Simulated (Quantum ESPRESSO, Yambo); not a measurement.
# A GW run on Cu2O (Cuprite) in Yambo, with inputs changed

A base run on Cu2O (Cuprite), then changed inputs.

Program: Yambo 5.3.0. Level of theory: LDA and many-body steps on it, plane waves. Results are calculated unless marked as measured.

The database entry behind the starting cell differs from later determinations by our own check (0.1 to 0.3 % short, probably kX units), so it need not match the best structure at ambient conditions.

In doubt: a PseudoDojo file used here is known to give poor structures and forces, which bears on pressures, cells, forces and phonons.

**1. The starting structure**

Symmetry: Pn-3m, No. 224, cubic system. The conventional cell has a = 4.260 Å, b = 4.260 Å, c = 4.260 Å, α = 90.00°, β = 90.00°, γ = 90.00°. Nearest to Cu lie 2 O at 1.84 Å. O has 4 Cu at 1.84 Å nearest. Farther neighbours and most contacts between anions are not listed.

Structure file:

```
Cu O
1.0
     4.26000    0.00000    0.00000
     0.00000    4.26000    0.00000
     0.00000    0.00000    4.26000
Cu O
4 2
Cartesian
  1.0650 1.0650 1.0650
  1.0650 3.1950 3.1950
  3.1950 3.1950 1.0650
  3.1950 1.0650 3.1950
  0.0000 0.0000 0.0000
  2.1300 2.1300 2.1300
```

The cell and positions come from the Crystallography Open Database and are kept as given unless a step says otherwise.

**2. Base**

This step: Yambo 5.3.0; G0W0 on LDA, plane waves, norm-conserving pseudopotentials.

Now the one-shot GW correction: screening in the RPA, then the self-energy of the levels asked for.

Contents of gw2.in:

```
HF_and_locXC
gw0
dyson
ppa
em1d
rim_cut
RandQpts= 1000000
RandGvec= 1 RL
EXXRLvcs= 76 Ry
VXCRLvcs= 304 Ry
Chimod= "HARTREE"
% BndsRnXp
 1 | 175 |
%
NGsBlkXp= 10 Ry
% LongDrXp
 1 | 1 | 1 |
%
% GbndRnge
 1 | 175 |
%
DysSolver= "n"
ExtendOut
PPAPntXp= 27.21138 eV
% QPkrange
 1 | 1 | 43 | 46 |
%
```

Run with:

```console
> OMP_NUM_THREADS=1 mpirun -n 8 yambo -F gw2.in -J gw2 -C gw2 > gw2.log
```

Log:

```text
 Yambo, version 5.3.0

 [02] CORE Variables Setup
 =========================

  [... cell, symmetries and grids as in the set-up ...]

  [02.05] Energies & Occupations
  ==============================

  [X] === General ===
  [X] Electronic Temperature                        :  0.000000  0.000000 [eV K]
  [X] Bosonic    Temperature                        :  0.000000  0.000000 [eV K]
  [X] Finite Temperature mode                       : no
  [X] El. density                                   :  0.11383E+25 [cm-3]
  [X] Fermi Level                                   :  10.91996 [eV]

  [X] === Gaps and Widths ===
  [X] Conduction Band Min                           :  0.507931 [eV]
  [X] Valence Band Max                              :  0.000000 [eV]
  [X] Filled Bands                                  :   44
  [X] Empty Bands                                   :    45   366
  [X] Direct Gap                                    :  0.507931 [eV]
  [X] Direct Gap localized at k                     :  1
  [X] Indirect Gap                                  :  0.507931 [eV]
  [X] Indirect Gap between kpts                     :  1  1
  [X] Last valence band width                       :  0.668997 [eV]
  [X] 1st conduction band width                     :  1.887473 [eV]

 [03] Transferred momenta grid and indexing
 ==========================================

 IBZ Q-points                                      :  10
 BZ  Q-points                                      :   64

 K/Q-points units:
 rlu = crystal or reduced units; cc = cartesian coordinates; iku = interal k-units

 Q [ 1]         [rlu]:  0.000000  0.000000  0.000000
 Q [ 2]         [rlu]:  0.000000  0.000000  0.250000
 Q [ 3]         [rlu]:  0.000000  0.000000 -0.500000
 Q [ 4]         [rlu]:  0.000000  0.250000  0.250000
 Q [ 5]         [rlu]:  0.000000  0.250000 -0.500000
 Q [ 6]         [rlu]:  0.000000 -0.500000 -0.500000
 Q [ 7]         [rlu]:  0.250000  0.250000  0.250000
 Q [ 8]         [rlu]:  0.250000  0.250000 -0.500000
 Q [ 9]         [rlu]:  0.250000 -0.500000 -0.500000
 Q [10]         [rlu]: -0.500000 -0.500000 -0.500000

 [04] Coloumb potential Random Integration (RIM)
 ===============================================

  [04.01] RIM initialization
  ==========================

  * Diagonal components only detected *

  8 x (sBL volume)        :  0.059433 [a.u.]
  sBZ random points       :  1000000
  Points outside the sBZ  :   7992674
  RL volume               :  0.475460 [a.u.]
  Integrated volume       :  0.475896 [a.u.]

  [04.02] RIM integrals
  =====================

  Gamma point sphere radius             :  0.070788 [a.u.]
  Points outside the sphere             :   799758
  [Int_sBZ(q=0) 1/q^2]*(Vol_sBZ)^(-1/3) =:  7.677921
                                 should be <:  7.795600

  Summary of Coulomb integrals for non-metallic bands |Q|[au] RIM/Bare

  Q [1] 0.100000E-4 0.984904 * Q [2] 0.195124 1.050352
  Q [4] 0.275947 1.049366 * Q [7] 0.337965 1.034451
  Q [3] 0.390249 1.019613 * Q [5] 0.436311 1.017741
  Q [8] 0.477955 1.015471 * Q [6] 0.551895 1.012059
  Q [9] 0.585373 1.010860 * Q [10] 0.675930 1.008585

 [WARNING] [Xp] User bands 1-175 break level degeneracy

 [05] Dipoles
 ============

  [05.01] Setup: observables and procedures
  =========================================

  [WARNING] [x,Vnl] slows the Dipoles computation. To neglect it rename the ns.kb_pp file

 [06] Dynamic Dielectric Matrix (PPA)
 ====================================

 [SLK-Inversion]  Pools        :  2
 [SLK-Inversion]  BLACS grid   :  2  2

 [WR./gw2//ndb.pp]---------------------------------------------------------------
  Brillouin Zone Q/K grids (IBZ/BZ)                :   10   64   10   64
  RL vectors                                       :   7153 [WF]
  Coulomb cutoff potential                         : none
  Electronic Temperature                           :  0.000000 [K]
  Bosonic    Temperature                           :  0.000000 [K]
  PPA    diel. fun.  energies                      : Slater exchange(X)+Perdew & Wang(C)
  wavefunctions                                    : Slater exchange(X)+Perdew & Wang(C)
  Global Gauge                                     : length
  X matrix size                                    :  305
  X band range                                     :    1  175
  X e/h energy range                               : -1.000000 -1.000000 [eV]
  X Time ordering                                  : R
  X Hxc Kernel                                     : HARTREE
  X Drude frequency                                :  0.000000  0.000000
  X poles                                          :  100.0000 [o/o]
  RL vectors in the sum                            :   7153
  [r,Vnl] included                                 : yes
  Field direction                                  :  0.577350E-5  0.577350E-5  0.577350E-5
  BZ energy Double Grid                            : no
  BZ energy DbGd points                            : 0
  BZ Q point size factor                           : -1.000000
  X Optical Averaged directions                    : none

 [07] Local Exchange-Correlation + Non-Local Fock
 ================================================

 [VXC] Plane waves :   46753
 [EXS] Plane waves :   5887

 QP @ state[ 1 ] K range:  1  1
 QP @ state[ 1 ] b range:   43   46

 [xc] Functional : Slater exchange(X)+Perdew & Wang(C)
 [xc] LIBXC used to calculate xc functional
  PP Number of Atomic Species                      :  2
  NLCC RL compoments                               :   46753
  PP Number of Atomic Species                      :  2
  NLCC RL compoments                               :   46753

 [xc] E_xc :  -76.19107 [Ha]
      E_xc :  -152.3821 [Ry]

  Local XC kind (lXC) : Slater exchange(X)+Perdew & Wang(C)
  Non-Local XC kind (nlXC) : Hartree-Fock

  Corrections @ K [1] :  [eV]
 <43|nlXC|43> = -35.18527 -0.28159E-17 <43|lXC|43> = -29.28834  0.10031E-15
 <44|nlXC|44> = -35.18525  0.47656E-18 <44|lXC|44> = -29.28834 -0.18882E-15
 <45|nlXC|45> = -25.55016  0.49108E-18 <45|lXC|45> = -27.93615  0.75527E-15
 <46|nlXC|46> = -6.565774  0.22951E-17 <46|lXC|46> = -10.40199  0.000000

 [08] Dyson equation: Newton solver
 ==================================

  [08.01] G0W0 (W PPA)
  ====================

  [  GW  ] Bands range     :    1  175
  [GW/PPA] G damping       :  0.100000 [eV]

  QP @ state[ 1 ] K range:  1  1
  QP @ state[ 1 ] b range:   43   46

   Sc/G bands                                       :    1  175
   Sc/G damping                                     :  0.100000 ev
   Sc bands terminator                              : no
   Sx RL components                                 :   5887

   QP @ state[ 1 ] K range                          :  1  1
   QP @ state[ 1 ] b range                          :   43   46
   GF energies kind                                 : Slater exchange(X)+Perdew & Wang(C)
   GF WF`s kind                                     : Slater exchange(X)+Perdew & Wang(C)
   Xs energies kind                                 : Slater exchange(X)+Perdew & Wang(C)
   Xs WF`s kind                                     : Slater exchange(X)+Perdew & Wang(C)

 [11] Game Over & Game summary
```

Wall time 3.7 min (8 MPI ranks of Arm Neoverse V1, shared host); peak memory 5.4 GiB.

Numbers from this step:

| Property | Result |
| --- | --- |
| G0W0 gap on the points computed | 1.359 eV |
| starting gap on the mesh | 0.5079 eV |
| k of the valence top | 0, 0, 0 |
| k of the conduction bottom | 0, 0, 0 |
| least direct G0W0 gap on the computed points | 1.359 eV |
| Z at the valence top | 0.7342 |
| Z at the conduction bottom | 0.7426 |

The gap on the mesh goes from 0.51 eV to 1.36 eV, a correction of +0.85 eV.

**3. Scissors in G**

gw7.in, as its differences from gw2.in of step 2:

```diff
@@ -27 +27,4 @@
 %
+% GfnQP_E
+ 0.5 | 1.0 | 1.0 |
+%
```

Run with:

```console
> OMP_NUM_THREADS=1 mpirun -n 8 yambo -F gw7.in -J gw7,gw2_W -C gw7 > gw7.log
```

Log:

```text
 Yambo, version 5.3.0

 [02] CORE Variables Setup
 =========================

  [... cell, symmetries and grids as in the set-up ...]

  [02.05] Energies & Occupations
  ==============================

  [X] === General ===
  [X] Electronic Temperature                        :  0.000000  0.000000 [eV K]
  [X] Bosonic    Temperature                        :  0.000000  0.000000 [eV K]
  [X] Finite Temperature mode                       : no
  [X] El. density                                   :  0.11383E+25 [cm-3]
  [X] Fermi Level                                   :  10.91996 [eV]

  [X] === Gaps and Widths ===
  [X] Conduction Band Min                           :  0.507931 [eV]
  [X] Valence Band Max                              :  0.000000 [eV]
  [X] Filled Bands                                  :   44
  [X] Empty Bands                                   :    45   366
  [X] Direct Gap                                    :  0.507931 [eV]
  [X] Direct Gap localized at k                     :  1
  [X] Indirect Gap                                  :  0.507931 [eV]
  [X] Indirect Gap between kpts                     :  1  1
  [X] Last valence band width                       :  0.668997 [eV]
  [X] 1st conduction band width                     :  1.887473 [eV]

 [03] Transferred momenta grid and indexing
 ==========================================

 IBZ Q-points                                      :  10
 BZ  Q-points                                      :   64

 K/Q-points units:
 rlu = crystal or reduced units; cc = cartesian coordinates; iku = interal k-units

 Q [ 1]         [rlu]:  0.000000  0.000000  0.000000
 Q [ 2]         [rlu]:  0.000000  0.000000  0.250000
 Q [ 3]         [rlu]:  0.000000  0.000000 -0.500000
[...]
[G+QP] Direct Gap                                 :  1.007931 [eV]
  [G+QP] Direct Gap localized at k                  :  1
  [G+QP] Indirect Gap                               :  1.007931 [eV]
  [G+QP] Indirect Gap between kpts                  :  1  1
  [G+QP] Last valence band width                    :  0.668997 [eV]
  [G+QP] 1st conduction band width                  :  1.887473 [eV]

  [coarse-grid] Minimum Bare Gap        [ev]:  0.507931
  [coarse-grid] Minimum Gap Correction  [ev]:  0.500000

  Eqp @ K [ 1]
  -111.2538 -111.2519 -111.2519 -111.2519  -69.2927  -69.2786  -69.2786  -69.2786
  -69.00671 -69.00671 -68.99810 -68.99810 -68.99810 -68.99691 -68.99691 -68.99691
  -19.89721 -19.09681  -7.37476  -7.37476  -7.37476  -4.91333  -4.89795  -4.89795
[...]
Eqp @ K [ 2]
[...]
Eqp @ K [ 3]
[...]
Eqp @ K [ 8]
[...]
Eqp @ K [ 9]
[...]
[... 9 further rows ...]
   24.46584  24.46584  27.89216  30.90966  30.90966  30.90966  31.31202  31.31202
   31.78896  31.78896  31.78896  33.00665  33.54889  33.54889  33.63638  33.63638

 [06] Dipoles
 ============

  [06.01] Setup: observables and procedures
  =========================================

 [07] Dynamic Dielectric Matrix (PPA)
 ====================================

   Sc/G bands                                       :    1  175
   Sc/G damping                                     :  0.100000 ev
   Sc bands terminator                              : no
   Sx RL components                                 :   5887

   QP @ state[ 1 ] K range                          :  1  1
   QP @ state[ 1 ] b range                          :   43   46
   GF energies kind                                 : Slater exchange(X)+Perdew & Wang(C)+ user defined corrections @E
   GF WF`s kind                                     : Slater exchange(X)+Perdew & Wang(C)
   Xs energies kind                                 : Slater exchange(X)+Perdew & Wang(C)
   Xs WF`s kind                                     : Slater exchange(X)+Perdew & Wang(C)

 [12] Game Over & Game summary
```

It took 28 s on 8 MPI ranks; peak memory 5.3 GiB.

This step gave:

* G0W0 gap on the points computed: 1.422 eV
* starting gap on the mesh: 0.5079 eV
* k of the valence top: 0, 0, 0
* k of the conduction bottom: 0, 0, 0
* least direct G0W0 gap on the computed points: 1.422 eV
* Z at the valence top: 0.7352
* Z at the conduction bottom: 0.7475

The program's own table gives 1.548 eV, which is too large where the input levels are shifted: this version takes Σc at the unshifted level E₀, yet steps from the shifted one. The value above is the Newton step from E₀, E₀ + Z(Σc + Σx − Vxc), rebuilt from the printed columns.

**4. Only filled bands in the screening**

Contents of gw8.in:

```
HF_and_locXC
gw0
dyson
ppa
em1d
rim_cut
RandQpts= 1000000
RandGvec= 1 RL
EXXRLvcs= 76 Ry
VXCRLvcs= 304 Ry
Chimod= "HARTREE"
% BndsRnXp
 1 | 44 |
%
NGsBlkXp= 10 Ry
% LongDrXp
 1 | 1 | 1 |
%
% GbndRnge
 1 | 175 |
%
DysSolver= "n"
ExtendOut
PPAPntXp= 27.21138 eV
% QPkrange
 1 | 1 | 43 | 46 |
%
```

Run with:

```console
> OMP_NUM_THREADS=1 mpirun -n 8 yambo -F gw8.in -J gw8 -C gw8 > gw8.log
```

Log:

```text
 Yambo, version 5.3.0

 [02] CORE Variables Setup
 =========================

  [... cell, symmetries and grids as in the set-up ...]

  [02.05] Energies & Occupations
  ==============================

  [X] === General ===
  [X] Electronic Temperature                        :  0.000000  0.000000 [eV K]
  [X] Bosonic    Temperature                        :  0.000000  0.000000 [eV K]
  [X] Finite Temperature mode                       : no
  [X] El. density                                   :  0.11383E+25 [cm-3]
  [X] Fermi Level                                   :  10.91996 [eV]

  [X] === Gaps and Widths ===
  [X] Conduction Band Min                           :  0.507931 [eV]
  [X] Valence Band Max                              :  0.000000 [eV]
  [X] Filled Bands                                  :   44
  [X] Empty Bands                                   :    45   366
  [X] Direct Gap                                    :  0.507931 [eV]
  [X] Direct Gap localized at k                     :  1
  [X] Indirect Gap                                  :  0.507931 [eV]
  [X] Indirect Gap between kpts                     :  1  1
  [X] Last valence band width                       :  0.668997 [eV]
  [X] 1st conduction band width                     :  1.887473 [eV]

 [03] Transferred momenta grid and indexing
 ==========================================

 IBZ Q-points                                      :  10
 BZ  Q-points                                      :   64

 K/Q-points units:
 rlu = crystal or reduced units; cc = cartesian coordinates; iku = interal k-units

 Q [ 1]         [rlu]:  0.000000  0.000000  0.000000
 Q [ 2]         [rlu]:  0.000000  0.000000  0.250000
 Q [ 3]         [rlu]:  0.000000  0.000000 -0.500000
[...]
[WARNING] Allocation attempt of Ein_poles of zero size.

 [07] Local Exchange-Correlation + Non-Local Fock
 ================================================

 [VXC] Plane waves :   46753
 [EXS] Plane waves :   5887

 QP @ state[ 1 ] K range:  1  1
 QP @ state[ 1 ] b range:   43   46

 [xc] Functional : Slater exchange(X)+Perdew & Wang(C)
 [xc] LIBXC used to calculate xc functional
  PP Number of Atomic Species                      :  2
  NLCC RL compoments                               :   46753
  PP Number of Atomic Species                      :  2
  NLCC RL compoments                               :   46753

 [xc] E_xc :  -76.19107 [Ha]
      E_xc :  -152.3821 [Ry]

  Local XC kind (lXC) : Slater exchange(X)+Perdew & Wang(C)
  Non-Local XC kind (nlXC) : Hartree-Fock

  Corrections @ K [1] :  [eV]
 <43|nlXC|43> = -35.18527 -0.28159E-17 <43|lXC|43> = -29.28834  0.10031E-15
 <44|nlXC|44> = -35.18525  0.47656E-18 <44|lXC|44> = -29.28834 -0.18882E-15
 <45|nlXC|45> = -25.55016  0.49108E-18 <45|lXC|45> = -27.93615  0.75527E-15
 <46|nlXC|46> = -6.565774  0.22951E-17 <46|lXC|46> = -10.40199  0.000000

 [08] Dyson equation: Newton solver
 ==================================

  [08.01] G0W0 (W PPA)
  ====================

  [  GW  ] Bands range     :    1  175
  [GW/PPA] G damping       :  0.100000 [eV]

  QP @ state[ 1 ] K range:  1  1
  QP @ state[ 1 ] b range:   43   46

   Sc/G bands                                       :    1  175
   Sc/G damping                                     :  0.100000 ev
   Sc bands terminator                              : no
   Sx RL components                                 :   5887

   QP @ state[ 1 ] K range                          :  1  1
   QP @ state[ 1 ] b range                          :   43   46
   GF energies kind                                 : Slater exchange(X)+Perdew & Wang(C)
   GF WF`s kind                                     : Slater exchange(X)+Perdew & Wang(C)
   Xs energies kind                                 : Slater exchange(X)+Perdew & Wang(C)
   Xs WF`s kind                                     : Slater exchange(X)+Perdew & Wang(C)

 [11] Game Over & Game summary
```

The job ended after 27 s (8 MPI ranks; peak memory 5.4 GiB).

The run ended normally, though the input holds a fault or crude settings.

The fault put into this input: only filled bands in the screening.

**5. The runs together**

Times are wall times on 8 MPI ranks of Arm Neoverse V1, shared host, good to a factor of about two.

```csv
run,mesh,bands,screening cutoff (eV),DFT gap (eV),gap on the mesh (eV),direct (eV),time
base,4×4×4,175,136.1,0.508,1.359,1.359,3.7 min
scissors in G,4×4×4,175,136.1,0.508,1.422,1.422,28 s
```

**6. Results**

```json
{"base": "1.359 eV", "scissors in G": "1.422 eV", "known limits": "not at the basis limit; d shell near the gap, gap tends to lie low; coarse k mesh"}
```

**Reading.** Scissors in G: +0.063 eV against base (keys changed: GfnQP_E). Bands and cutoff are finite, so the gap is not at the basis limit. The miss can reach some tenths of an eV and take either sign; the mesh is an error of its own. In the G0W0 runs levels were corrected at 1 k point alone, so a gap called «on the mesh» is the least over those, and an edge elsewhere would be missed. The 4×4×4 mesh is coarse for this cell, which bears on the long-range parts of exchange and screening. A d shell, filled or nearly so, lies near the gap. One-shot GW converges very slowly in bands there, not always from below, and on a semilocal start the gap tends to come out low; starts rich in exact exchange can overshoot instead.

[Paths, hosts, dates, memory and timing lines, banners, echoed tables and standing remarks are left out of the program output.]

[Logs are printed without paths, hosts, clocks, repeated set-up lines and the standing remarks that a program may print on its own settings, such as how far it seeks lower states.]

[Runs of the session that timed out or met a known fault of the program may be left out.]

[Hosts, paths, dates, database ids (printed as entryN), source tags and the programs' standing remarks are cut or masked in the printed files.]

[This study's Quantum ESPRESSO runs used version 7.5.]
